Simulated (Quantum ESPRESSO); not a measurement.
# N K-edge XANES of CsNiN (P-6m2), part 3 of 3

Aim: the near-edge shape at the N K edge of CsNiN (P-6m2), and what the core hole does to it.

Quantum ESPRESSO 7.5; X-ray absorption near-edge structure, plane-wave PAW PBE, one-electron final states by a Lanczos continued fraction.

So far. Step 5 (Reference energy of the supercell): The time allowed ran out, so this step gives no result. Step 8 (Spectrum with XCH, N atom 3): Main maxima below 24 eV (height): 0.5 eV (2.17), 2.4 eV (1.12), 4.2 eV (1.85), 8.0 eV (1.40), 11.9 eV (1.01) and 22.2 eV (1.33). 

### Step 9. Another broadening

The final state's lifetime shortens with energy, so measured features broaden above the edge; the saved Lanczos coefficients are redrawn with a width that grows.

The input, xspectra_plot.in:

```
&input_xspectra
   calculation='xanes_dipole', edge='K'
   prefix='x', outdir='tmp', xiabs=3, xe0=4.8496
   xonly_plot=.true., x_save_file='xanes.sav'
   xniter=3000, xcheck_conv=20, xerror=0.005
   xcoordcrys=.false., xepsilon(1)=1, xepsilon(2)=0, xepsilon(3)=0
/
&plot
   xnepoint=413, xemin=-10, xemax=45, terminator=.true., cut_occ_states=.true.
   gamma_mode='variable', gamma_energy(1)=4, gamma_energy(2)=25, gamma_value(1)=0.3, gamma_value(2)=2.5
/
&pseudos
   filecore='../N.wfc'
/
&cut_occ
   cut_desmooth=0.1, cut_stepl=0.05, cut_stepu=0.05, cut_ierror=1e-5
/
6 6 5 0 0 0
```

Started as:

```bash
> OMP_NUM_THREADS=1 xspectra.x -in xspectra_plot.in > xspectra_plot.out
```

The log of the run:

```text
     [... banner and references ...]
Reading input_file
     -------------------------------------------------------------------------

     calculation: xanes_dipole

     xonly_plot: TRUE
        => only the spectrum plot

     main plot parameters:
        cut_occ_states: TRUE
        gamma_mode:  variable
        -> first, constant up to point ( 4.00, 0.30) [eV]
        -> then, linear up to point (25.00, 2.50) [eV]
        -> finally, constant up to xemax
        xemin [eV]: -10.00
        xemax [eV]:  45.00
        xnepoint:  413
[...]
xemin [eV]: -10.00
        xemax [eV]:  45.00
        xnepoint:  413
        energy-dependent broadening parameter:
         -> first, constant up to point ( 4.00, 0.30) [eV]
         -> then, linear up to point (25.00, 2.50) [eV]
         -> finally, constant up to xemax
        Core level energy [eV]:  -409.9
         (from electron binding energy of neutral atoms in X-ray data booklet)

     Cross-section successfully written in xanes.dat

     -------------------------------------------------------------------------
                                END JOB XSpectra
     -------------------------------------------------------------------------
[key lines of the parts left out:]
Fermi level [eV]:   5.2080
```

Run time: 8.1 s. Hardware: 1 MPI rank of Arm Neoverse V2, shared host; peak memory 0.05 GiB.

With a Lorentzian half width 0.3 eV up to 4 eV, rising linearly to 2.5 eV at 25 eV, the maxima are 0.5 eV (2.61), 2.3 eV (1.17), 4.2 eV (1.99), 8.2 eV (1.21) and 21.5 eV (0.89).

### Step 10. The atom with a core hole

The transition-state run needs a data set with half a core electron removed.

The input, N.pbe-n-kjpaw-1shch.ld1.in:

```
&input
   title='N', zed=7., rel=1, iswitch=3, dft='PBE',
   config='1s1.5 2s2 2p3.5'
/
&inputp
   file_pseudopw='N.pbe-n-kjpaw-1shch.UPF', author='',
   lpaw=.true.,
   pseudotype=3,
   lloc=-1,
   rcloc=1.2,
   which_augfun='PSQ',
   rmatch_augfun_nc=.true.,
   nlcc=.true.,
   new_core_ps=.true.,
   rcore=0.7,
   tm=.true.,
   zval=5.5,
   lgipaw_reconstruction=.true., use_paw_as_gipaw=.true.
/
4
2S  1  0  2.00  0.00  1.00  1.30  0.0
2S  1  0  0.00  2.00  1.00  1.30  0.0
2P  2  1  3.50  0.00  0.90  1.35  0.0
2P  2  1  0.00  0.05  0.90  1.35  0.0
```

Started as:

```bash
> ld1.x < N.pbe-n-kjpaw-1shch.ld1.in > N.pbe-n-kjpaw-1shch.ld1.out
```

The log of the run:

```text
     [... banner and references ...]
PAW data will be used for GIPAW calculation
     --------------------------- All-electron run ----------------------------

     N
     scalar relativistic calculation

     atomic number is  7.00
     dft =PBE   lsd =0 sic =0 latt =0  beta=0.20 tr2=1.0E-14
     Exchange-correlation= PBE
                           (   1   4   3   4   0   0   0)
     mesh =1085 r(mesh) =  99.89202 a.u. xmin = -7.00 dx = 0.01250
     1 Ry =  13.60569312 eV, c = 137.03599908

     n l     nl                  e(Ry)          e(Ha)          e(eV)
[...]
2 1     2P   1( 3.50)       -0.60948       -0.60949        0.00001

     eps = 5.0E-17  iter =  4

     Etot =     -94.552187 Ry,     -47.276094 Ha,   -1286.448042 eV
     Etotps =   -30.561115 Ry,     -15.280558 Ha,    -415.805158 eV

     Ekin =      25.664090 Ry,      12.832045 Ha,     349.177730 eV
     Encl =     -65.742437 Ry,     -32.871219 Ha,    -894.471425 eV
     Ehrt =      21.181955 Ry,      10.590978 Ha,     288.195181 eV
     Ecxc =     -11.664723 Ry,      -5.832362 Ha,    -158.706643 eV
     (Ecc =      -0.298527 Ry,      -0.149263 Ha,      -4.061661 eV)

     ---------------------- End of pseudopotential test ----------------------
```

Elapsed: 0.64 s, on 1 MPI rank; peak memory 0.12 GiB.

### Step 11. Supercell with HCH, N atom 3

The holes are 5.5 Å apart. Half a hole is Slater's transition state, a compromise that weakens the attraction.

Changed against the first core-hole run: core hole from full to half.

The input, scf.in:

```
&control
   calculation='scf', prefix='x', pseudo_dir='../pp', outdir='tmp', tprnfor=.true.
/
&system
   ibrav=0, nat=6, ntyp=4, nbnd=31
   ecutwfc=46, ecutrho=360
   occupations='smearing', smearing='mv', degauss=0.015
   tot_charge=0.5
   nspin=2
   starting_magnetization(2)=0.20
/
&electrons
   conv_thr=6.0e-08, electron_maxstep=120
   mixing_beta=0.3, mixing_mode='local-TF'
/
ATOMIC_SPECIES
Cs 1.0 Cs.pbe-spn-kjpaw.UPF
Ni 1.0 Ni.pbe-n-kjpaw.UPF
N0 1.0 N.pbe-n-kjpaw-1shch.UPF
N 1.0 N.pbe-n-kjpaw.UPF
CELL_PARAMETERS angstrom
  -2.76848298 -4.79515318 0.00000000
  -5.53696596 0.00000000 0.00000000
  0.00000000 0.00000000 -6.89331400
ATOMIC_POSITIONS crystal
Cs   0.66666667 0.66666667 0.75000000
Cs   0.66666667 0.66666667 0.25000000
Ni   0.33333333 0.33333333 0.00000000
Ni   0.33333333 0.33333333 0.50000000
N0   0.33333333 0.33333333 0.75000000
N    0.33333333 0.33333333 0.25000000
K_POINTS automatic
5 5 4 0 0 0
```

Started as:

```bash
> OMP_NUM_THREADS=1 mpirun --oversubscribe --bind-to none -np 4 pw.x -nk 4 -in scf.in > scf.out
```

The log of the run:

```text
     [... banner and references ...]
[banner, memory and clock lines left out]
using ibrav=0 with symmetry is DISCOURAGED, use correct ibrav instead

     G-vector sticks info

     bravais-lattice index     =            0
     lattice parameter (alat)  =      10.4633  a.u.
     unit-cell volume          =    1235.0911 (a.u.)^3
     number of atoms/cell      =            6
     number of atomic types    =            4
     number of electrons       =        48.00
     number of Kohn-Sham states=           31
     kinetic-energy cutoff     =      46.0000  Ry
     charge density cutoff     =     360.0000  Ry
     scf convergence threshold =      6.0E-08
     mixing beta               =       0.3000
     number of iterations used =            8  local-TF  mixing
     Exchange-correlation= SLA  PW   PBX  PBC
                           (   1   4   3   4   0   0   0)

     celldm(1)=  10.463349  celldm(2)=   0.000000  celldm(3)=   0.000000
     celldm(4)=   0.000000  celldm(5)=   0.000000  celldm(6)=   0.000000

     crystal axes: (cart. coord. in units of alat)
               a(1) = (  -0.500000  -0.866025   0.000000 )
               a(2) = (  -1.000000   0.000000   0.000000 )
               a(3) = (   0.000000   0.000000  -1.244962 )

     reciprocal axes: (cart. coord. in units 2 pi/alat)
               b(1) = ( -0.000000 -1.154701 -0.000000 )
               b(2) = ( -1.000000  0.577350  0.000000 )
               b(3) = ( -0.000000  0.000000 -0.803237 )

     PseudoPot. #1 for Cs:     Pseudo is Projector augmented-wave + core cor, Zval =  9.0

[...]
k = 0.4000-0.4619-0.2008 (  6508 PWs)   bands (ev):

[...]
4.9042   4.9714   6.7636   7.4667   8.1540   8.3778   9.1442

          k = 0.4000-0.4619 0.4016 (  6518 PWs)   bands (ev):

[...]
-4.2125  -4.1542  -1.1495  -0.6806   0.4238   0.6125   0.6511   0.8434
     3.0480   3.0882   3.1036   3.1072   3.1434   3.1451   3.9110   3.9904
     4.1044   4.2276   7.3807   7.4678   8.8028   8.8880   9.2852

     the Fermi energy is     4.0047 ev

!    total energy              =   -1262.44600955 Ry
     total all-electron energy =    -37435.856405 Ry
     estimated scf accuracy    <       0.00000004 Ry
     smearing contrib. (-TS)   =      -0.00167359 Ry
     internal energy E=F+TS    =   -1262.44433596 Ry

     The total energy is F=E-TS. E is the sum of the following terms:
     one-electron contribution =    -188.69249280 Ry
     hartree contribution      =     129.94136371 Ry
     xc contribution           =    -137.26237521 Ry
     ewald contribution        =    -156.68511079 Ry
     one-center paw contrib.   =    -909.74572087 Ry

     total magnetization       =     0.26 Bohr mag/cell
     absolute magnetization    =     0.29 Bohr mag/cell

     convergence has been achieved in  17 iterations

     Forces acting on atoms (cartesian axes, Ry/au):

     atom    1 type  1   force =    -0.00000000    0.00000000    0.00000000
     atom    2 type  1   force =    -0.00000000    0.00000000    0.00000000
     atom    3 type  2   force =     0.00000000    0.00000000   -0.04076772
     atom    4 type  2   force =    -0.00000000   -0.00000000    0.04076772
     atom    5 type  3   force =    -0.00000000    0.00000000    0.00000000
     atom    6 type  4   force =     0.00000000   -0.00000000   -0.00000000

     Total force =     0.057654     Total SCF correction =     0.000138

     XML data file, charge density, pseudopotentials, collected wavefunctions
```

Elapsed: 2.3 min, on 4 MPI ranks; peak memory 0.55 GiB; 9.1 min of CPU time.

Energy with the hole: -509340.774 eV, cores included.

### Step 12. Spectrum with HCH, N atom 3

Changed against the first core-hole run: core hole from full to half.

The input, xspectra.in:

```
&input_xspectra
   calculation='xanes_dipole', edge='K'
   prefix='x', outdir='tmp', xiabs=3, xe0=4.0047
   xonly_plot=.false., x_save_file='xanes.sav'
   xniter=3000, xcheck_conv=20, xerror=0.005
   xcoordcrys=.false., xepsilon(1)=1, xepsilon(2)=0, xepsilon(3)=0
/
&plot
   xnepoint=413, xemin=-10, xemax=45, terminator=.true., cut_occ_states=.true.
   xgamma=0.4
/
&pseudos
   filecore='../N.wfc'
/
&cut_occ
   cut_desmooth=0.1, cut_stepl=0.05, cut_stepu=0.05, cut_ierror=1e-5
/
6 6 5 0 0 0
```

Started as:

```bash
> OMP_NUM_THREADS=1 mpirun --oversubscribe --bind-to none -np 4 xspectra.x -nk 4 -in xspectra.in > xspectra.out
```

The log of the run:

```text
     [... banner and references ...]
Reading input_file

     calculation: xanes_dipole

     xepsilon  [cartesian coordinates]:   1.000000   0.000000   0.000000

     xonly_plot: FALSE
        => complete calculation: Lanczos + spectrum plot

     filecore (core-wavefunction file): ../N.wfc

     main plot parameters:
        cut_occ_states: TRUE
        gamma_mode:  constant
        -> using xgamma [eV]:  0.40
        xemin [eV]: -10.00
        xemax [eV]:  45.00
        xnepoint:  413
        xe0 [eV]:   4.004700 (energy zero read in input file)

[...]
Results of STEP 1 successfully written in x_save_file
     x_save_file name:
     ->  xanes.sav
     x_save_file version:  2

     ... End STEP 1 ...

     ... Begin STEP 2 ...

     The spectrum is calculated using the following parameters:
        xe0 [eV]:    4.0047
        the occupied states are elimintate from the spectrum
        xemin [eV]: -10.00
        xemax [eV]:  45.00
        xnepoint:  413
        constant broadening parameter [eV]:    0.400
        Core level energy [eV]:  -409.9
         (from electron binding energy of neutral atoms in X-ray data booklet)

     Cross-section successfully written in xanes.dat

     ... End STEP 2 ...

                                END JOB XSpectra
```

Elapsed: 8.4 min, on 4 MPI ranks; peak memory 0.45 GiB.

| E (eV) | first run | this run |
| --- | --- | --- |
| -2.0 | 0.09 | 0.10 |
| -1.0 | 0.20 | 0.21 |
| 0.0 | 1.17 | 1.10 |
| 1.0 | 1.28 | 2.59 |
| 2.0 | 0.95 | 0.69 |
| 3.0 | 1.02 | 0.81 |
| 4.0 | 1.74 | 1.00 |
| 5.0 | 1.44 | 1.60 |
| 6.0 | 0.98 | 1.48 |
| 7.0 | 0.84 | 1.03 |
| 8.0 | 1.40 | 0.80 |
| 9.0 | 1.24 | 1.31 |
| 10.0 | 1.11 | 1.15 |
| 11.0 | 0.95 | 1.04 |
| 12.0 | 0.99 | 0.91 |
| 13.0 | 0.86 | 0.97 |
| 14.0 | 0.53 | 0.82 |
| 15.0 | 0.48 | 0.49 |
| 16.0 | 0.69 | 0.44 |
| 17.0 | 0.88 | 0.63 |
| 18.0 | 0.67 | 0.87 |
| 19.0 | 0.72 | 0.64 |
| 20.0 | 0.85 | 0.66 |
| 21.0 | 1.17 | 0.75 |
| 22.0 | 1.31 | 1.05 |
| 23.0 | 0.88 | 1.24 |
| 24.0 | 0.90 | 0.87 |
| 25.0 | 0.69 | 0.87 |
| 26.0 | 0.48 | 0.69 |
| 27.0 | 0.54 | 0.47 |
| 28.0 | 0.60 | 0.50 |
| 29.0 | 0.69 | 0.55 |
| 30.0 | 0.83 | 0.65 |
| 31.0 | 0.81 | 0.79 |
| 32.0 | 0.68 | 0.79 |

The scaled spectrum changes by 34 % r.m.s. The highest intensity below 16 eV goes from 0.5 eV (2.17) to 1.1 eV (2.64).

### Step 13. Supercell with XCH, N atom 3

This attempt departs from the first core-hole run: convergence threshold of the field to 0.01.

Changes to scf.in since step 11:

```diff
@@ -4,6 +4,5 @@
 &system
-   ibrav=0, nat=6, ntyp=4, nbnd=31
+   ibrav=0, nat=6, ntyp=4, nbnd=32
    ecutwfc=46, ecutrho=360
    occupations='smearing', smearing='mv', degauss=0.015
-   tot_charge=0.5
    nspin=2
@@ -12,3 +11,3 @@
 &electrons
-   conv_thr=6.0e-08, electron_maxstep=120
+   conv_thr=1.0e-02, electron_maxstep=120
    mixing_beta=0.3, mixing_mode='local-TF'
@@ -18,3 +17,3 @@
 Ni 1.0 Ni.pbe-n-kjpaw.UPF
-N0 1.0 N.pbe-n-kjpaw-1shch.UPF
+N0 1.0 N.pbe-n-kjpaw-1sch.UPF
 N 1.0 N.pbe-n-kjpaw.UPF
```

Started as:

```bash
> OMP_NUM_THREADS=1 mpirun --oversubscribe --bind-to none -np 4 pw.x -nk 4 -in scf.in > scf.out
```

The log of the run:

```text
     [... banner and references ...]
[banner, memory and clock lines left out]
using ibrav=0 with symmetry is DISCOURAGED, use correct ibrav instead

     G-vector sticks info

     bravais-lattice index     =            0
     lattice parameter (alat)  =      10.4633  a.u.
     unit-cell volume          =    1235.0911 (a.u.)^3
     number of atoms/cell      =            6
     number of atomic types    =            4
[...]
atom    4 type  2   force =     0.00000000    0.00000000    0.10647779
     atom    5 type  3   force =     0.00000000   -0.00000000   -0.00000000
     atom    6 type  4   force =    -0.00000000    0.00000000    0.00000000

     Total force =     0.150582     Total SCF correction =     0.121180
     SCF correction compared to forces is large: reduce conv_thr to get better values

     XML data file, charge density, pseudopotentials, collected wavefunctions
[key lines of the parts left out:]
!    total energy              =   -1266.24488697 Ry
total magnetization       =     0.07 Bohr mag/cell
the Fermi energy is     4.7535 ev
convergence has been achieved in   6 iterations
```

Run time: 54 s. Hardware: 4 MPI ranks; peak memory 0.54 GiB; 3.6 min of CPU time.

The run finished. A setting was moved off its sound value on purpose, so it serves as a test and not as the result.

The fault put into the input: conv_thr is far too loose.

### Step 14. Spectrum with XCH, N atom 3

This attempt departs from the first core-hole run: convergence threshold of the field to 0.01.

Changes to xspectra.in since step 12:

```diff
@@ -2,3 +2,3 @@
    calculation='xanes_dipole', edge='K'
-   prefix='x', outdir='tmp', xiabs=3, xe0=4.0047
+   prefix='x', outdir='tmp', xiabs=3, xe0=4.7535
    xonly_plot=.false., x_save_file='xanes.sav'
@@ -17,2 +17,2 @@
 /
-6 6 5 0 0 0
+4 4 3 0 0 0
```

Started as:

```bash
> OMP_NUM_THREADS=1 mpirun --oversubscribe --bind-to none -np 4 xspectra.x -nk 4 -in xspectra.in > xspectra.out
```

The log of the run:

```text
     [... banner and references ...]
Reading input_file

     calculation: xanes_dipole

     xepsilon  [cartesian coordinates]:   1.000000   0.000000   0.000000

     xonly_plot: FALSE
        => complete calculation: Lanczos + spectrum plot

     filecore (core-wavefunction file): ../N.wfc

     main plot parameters:
        cut_occ_states: TRUE
        gamma_mode:  constant
        -> using xgamma [eV]:  0.40
        xemin [eV]: -10.00
        xemax [eV]:  45.00
        xnepoint:  413
        xe0 [eV]:   4.753500 (energy zero read in input file)

[...]
Results of STEP 1 successfully written in x_save_file
     x_save_file name:
     ->  xanes.sav
     x_save_file version:  2

     ... End STEP 1 ...

     ... Begin STEP 2 ...

     The spectrum is calculated using the following parameters:
        xe0 [eV]:    4.7535
        the occupied states are elimintate from the spectrum
        xemin [eV]: -10.00
        xemax [eV]:  45.00
        xnepoint:  413
        constant broadening parameter [eV]:    0.400
        Core level energy [eV]:  -409.9
         (from electron binding energy of neutral atoms in X-ray data booklet)

     Cross-section successfully written in xanes.dat

     ... End STEP 2 ...

                                END JOB XSpectra
```

It took 2.4 min on 4 MPI ranks; peak memory 0.45 GiB.

The run finished. A setting was moved off its sound value on purpose, so it serves as a test and not as the result.

The fault put into the input: conv_thr is far too loose.

This run also has another mesh (4×4×3 against 6×6×5), so part of the 21 % r.m.s. difference comes from the mesh. Another feature, at 1.3 eV (2.03), becomes the highest below 16 eV; the one at 0.5 eV (2.17) is now at 0.7 eV (1.99).

| E (eV) | first run | this run |
| --- | --- | --- |
| -2.0 | 0.09 | 0.09 |
| -0.5 | 0.39 | 0.28 |
| 1.0 | 1.28 | 1.90 |
| 2.5 | 1.10 | 1.27 |
| 4.0 | 1.74 | 1.39 |
| 5.5 | 1.25 | 1.32 |
| 7.0 | 0.84 | 0.78 |
| 8.5 | 1.25 | 1.12 |
| 10.0 | 1.11 | 1.08 |
| 11.5 | 0.94 | 0.80 |
| 13.0 | 0.86 | 0.91 |
| 14.5 | 0.43 | 0.41 |
| 16.0 | 0.69 | 0.66 |
| 17.5 | 0.80 | 0.71 |
| 19.0 | 0.72 | 0.63 |
| 20.5 | 0.96 | 0.81 |
| 22.0 | 1.31 | 1.41 |
| 23.5 | 0.93 | 0.83 |
| 25.0 | 0.69 | 0.75 |
| 26.5 | 0.48 | 0.41 |
| 28.0 | 0.60 | 0.59 |
| 29.5 | 0.82 | 0.70 |
| 31.0 | 0.81 | 0.70 |

### Step 15. What the core hole does

Both curves are counted from their own zero, so only the shift of weight within the empty states shows.

| E (eV) | no hole | XCH |
| --- | --- | --- |
| -2.0 | 0.09 | 0.09 |
| -1.0 | 0.17 | 0.20 |
| 0.0 | 0.82 | 1.17 |
| 1.0 | 2.06 | 1.28 |
| 2.0 | 0.92 | 0.95 |
| 3.0 | 1.15 | 1.02 |
| 4.0 | 0.92 | 1.74 |
| 5.0 | 1.68 | 1.44 |
| 6.0 | 1.48 | 0.98 |
| 7.0 | 0.83 | 0.84 |
| 8.0 | 0.90 | 1.40 |
| 9.0 | 1.16 | 1.24 |
| 10.0 | 1.21 | 1.11 |
| 11.0 | 1.07 | 0.95 |
| 12.0 | 0.90 | 0.99 |
| 13.0 | 0.98 | 0.86 |
| 14.0 | 0.76 | 0.53 |
| 15.0 | 0.44 | 0.48 |
| 16.0 | 0.55 | 0.69 |
| 17.0 | 0.66 | 0.88 |
| 18.0 | 0.76 | 0.67 |
| 19.0 | 0.59 | 0.72 |
| 20.0 | 0.73 | 0.85 |
| 21.0 | 0.74 | 1.17 |
| 22.0 | 1.08 | 1.31 |
| 23.0 | 1.21 | 0.88 |
| 24.0 | 0.92 | 0.90 |
| 25.0 | 0.80 | 0.69 |
| 26.0 | 0.61 | 0.48 |
| 27.0 | 0.46 | 0.54 |
| 28.0 | 0.54 | 0.60 |
| 29.0 | 0.55 | 0.69 |
| 30.0 | 0.72 | 0.83 |
| 31.0 | 0.84 | 0.81 |
| 32.0 | 0.74 | 0.68 |

With each curve scaled to its own mean, the area from −2 to 6 eV with the hole is 8.5 against 8.6, and the centre of weight from −1 to 20 eV moves by +0.2 eV (first and strongest maxima below 20 eV: 1.2 eV (2.12), 5.2 eV (1.71) and 8.7 eV (1.26) without the hole, 0.5 eV (2.17), 4.2 eV (1.85) and 8.0 eV (1.40) with it); the shape changes all the same, by 30 % r.m.s.

### Step 16. Summary of results

| Item | Value |
| --- | --- |
| absorber and edge | N K, atom 3 of the ground-state input (counted from 1) |
| surroundings | 2 Ni at 1.72 Å (linear, site symmetry -6m2) |
| highest intensity below 16 eV | 0.5 eV above the zero, height 2.17 |

In words: The N K edge of atom 3, with 2 Ni at 1.72 Å (linear, site symmetry -6m2), has its highest intensity of the first 16 eV at 0.5 eV above the zero, 2.2 times the mean level of the first 20 eV (Lorentzian half width 0.4 eV). With each curve scaled to its own mean, the area from −2 to 6 eV with the hole is 8.5 against 8.6, and the centre of weight from −1 to 20 eV moves by +0.2 eV (first and strongest maxima below 20 eV: 1.2 eV (2.12), 5.2 eV (1.71) and 8.7 eV (1.26) without the hole, 0.5 eV (2.17), 4.2 eV (1.85) and 8.0 eV (1.40) with it); the shape changes all the same, by 30 % r.m.s. Changing the core hole from full to half alters the shape by 34 % r.m.s., so the choice matters here. At the N K edge of atom 3 polarisation matters most near 0.5 eV, where the curves differ by 3.1 on this scale. The starting moments shrank to 0.18 μB or less, so this is hardly a magnetic state. The holes are only 5.5 Å apart, so the shape is probably not converged with cell size; no larger cell was run here. Lifetime broadening is put in by hand, and intensities beyond about 20 eV depend on it and on the partial waves. The structure is a computed Materials Project entry and may be a hypothetical form.

[Banner, clock and machine lines of the logs are left out without a mark of their own.]

[Logs are printed without paths, hosts, clocks, repeated set-up lines and the standing remarks that a program may print on its own settings, such as how far it seeks lower states.]

[Hosts, paths, dates, database ids (printed as entryN), source tags and the programs' standing remarks are cut or masked in the printed files.]

[Lists of maxima count a maximum above −3 eV only where it reaches 4 % of the highest in the window and stands out from its surroundings by 2 % of it (1.5 % where it reaches 55 %); shoulders and weaker maxima are passed over, and of the rest the first, up to two pre-edge ones and the few strongest are named.]
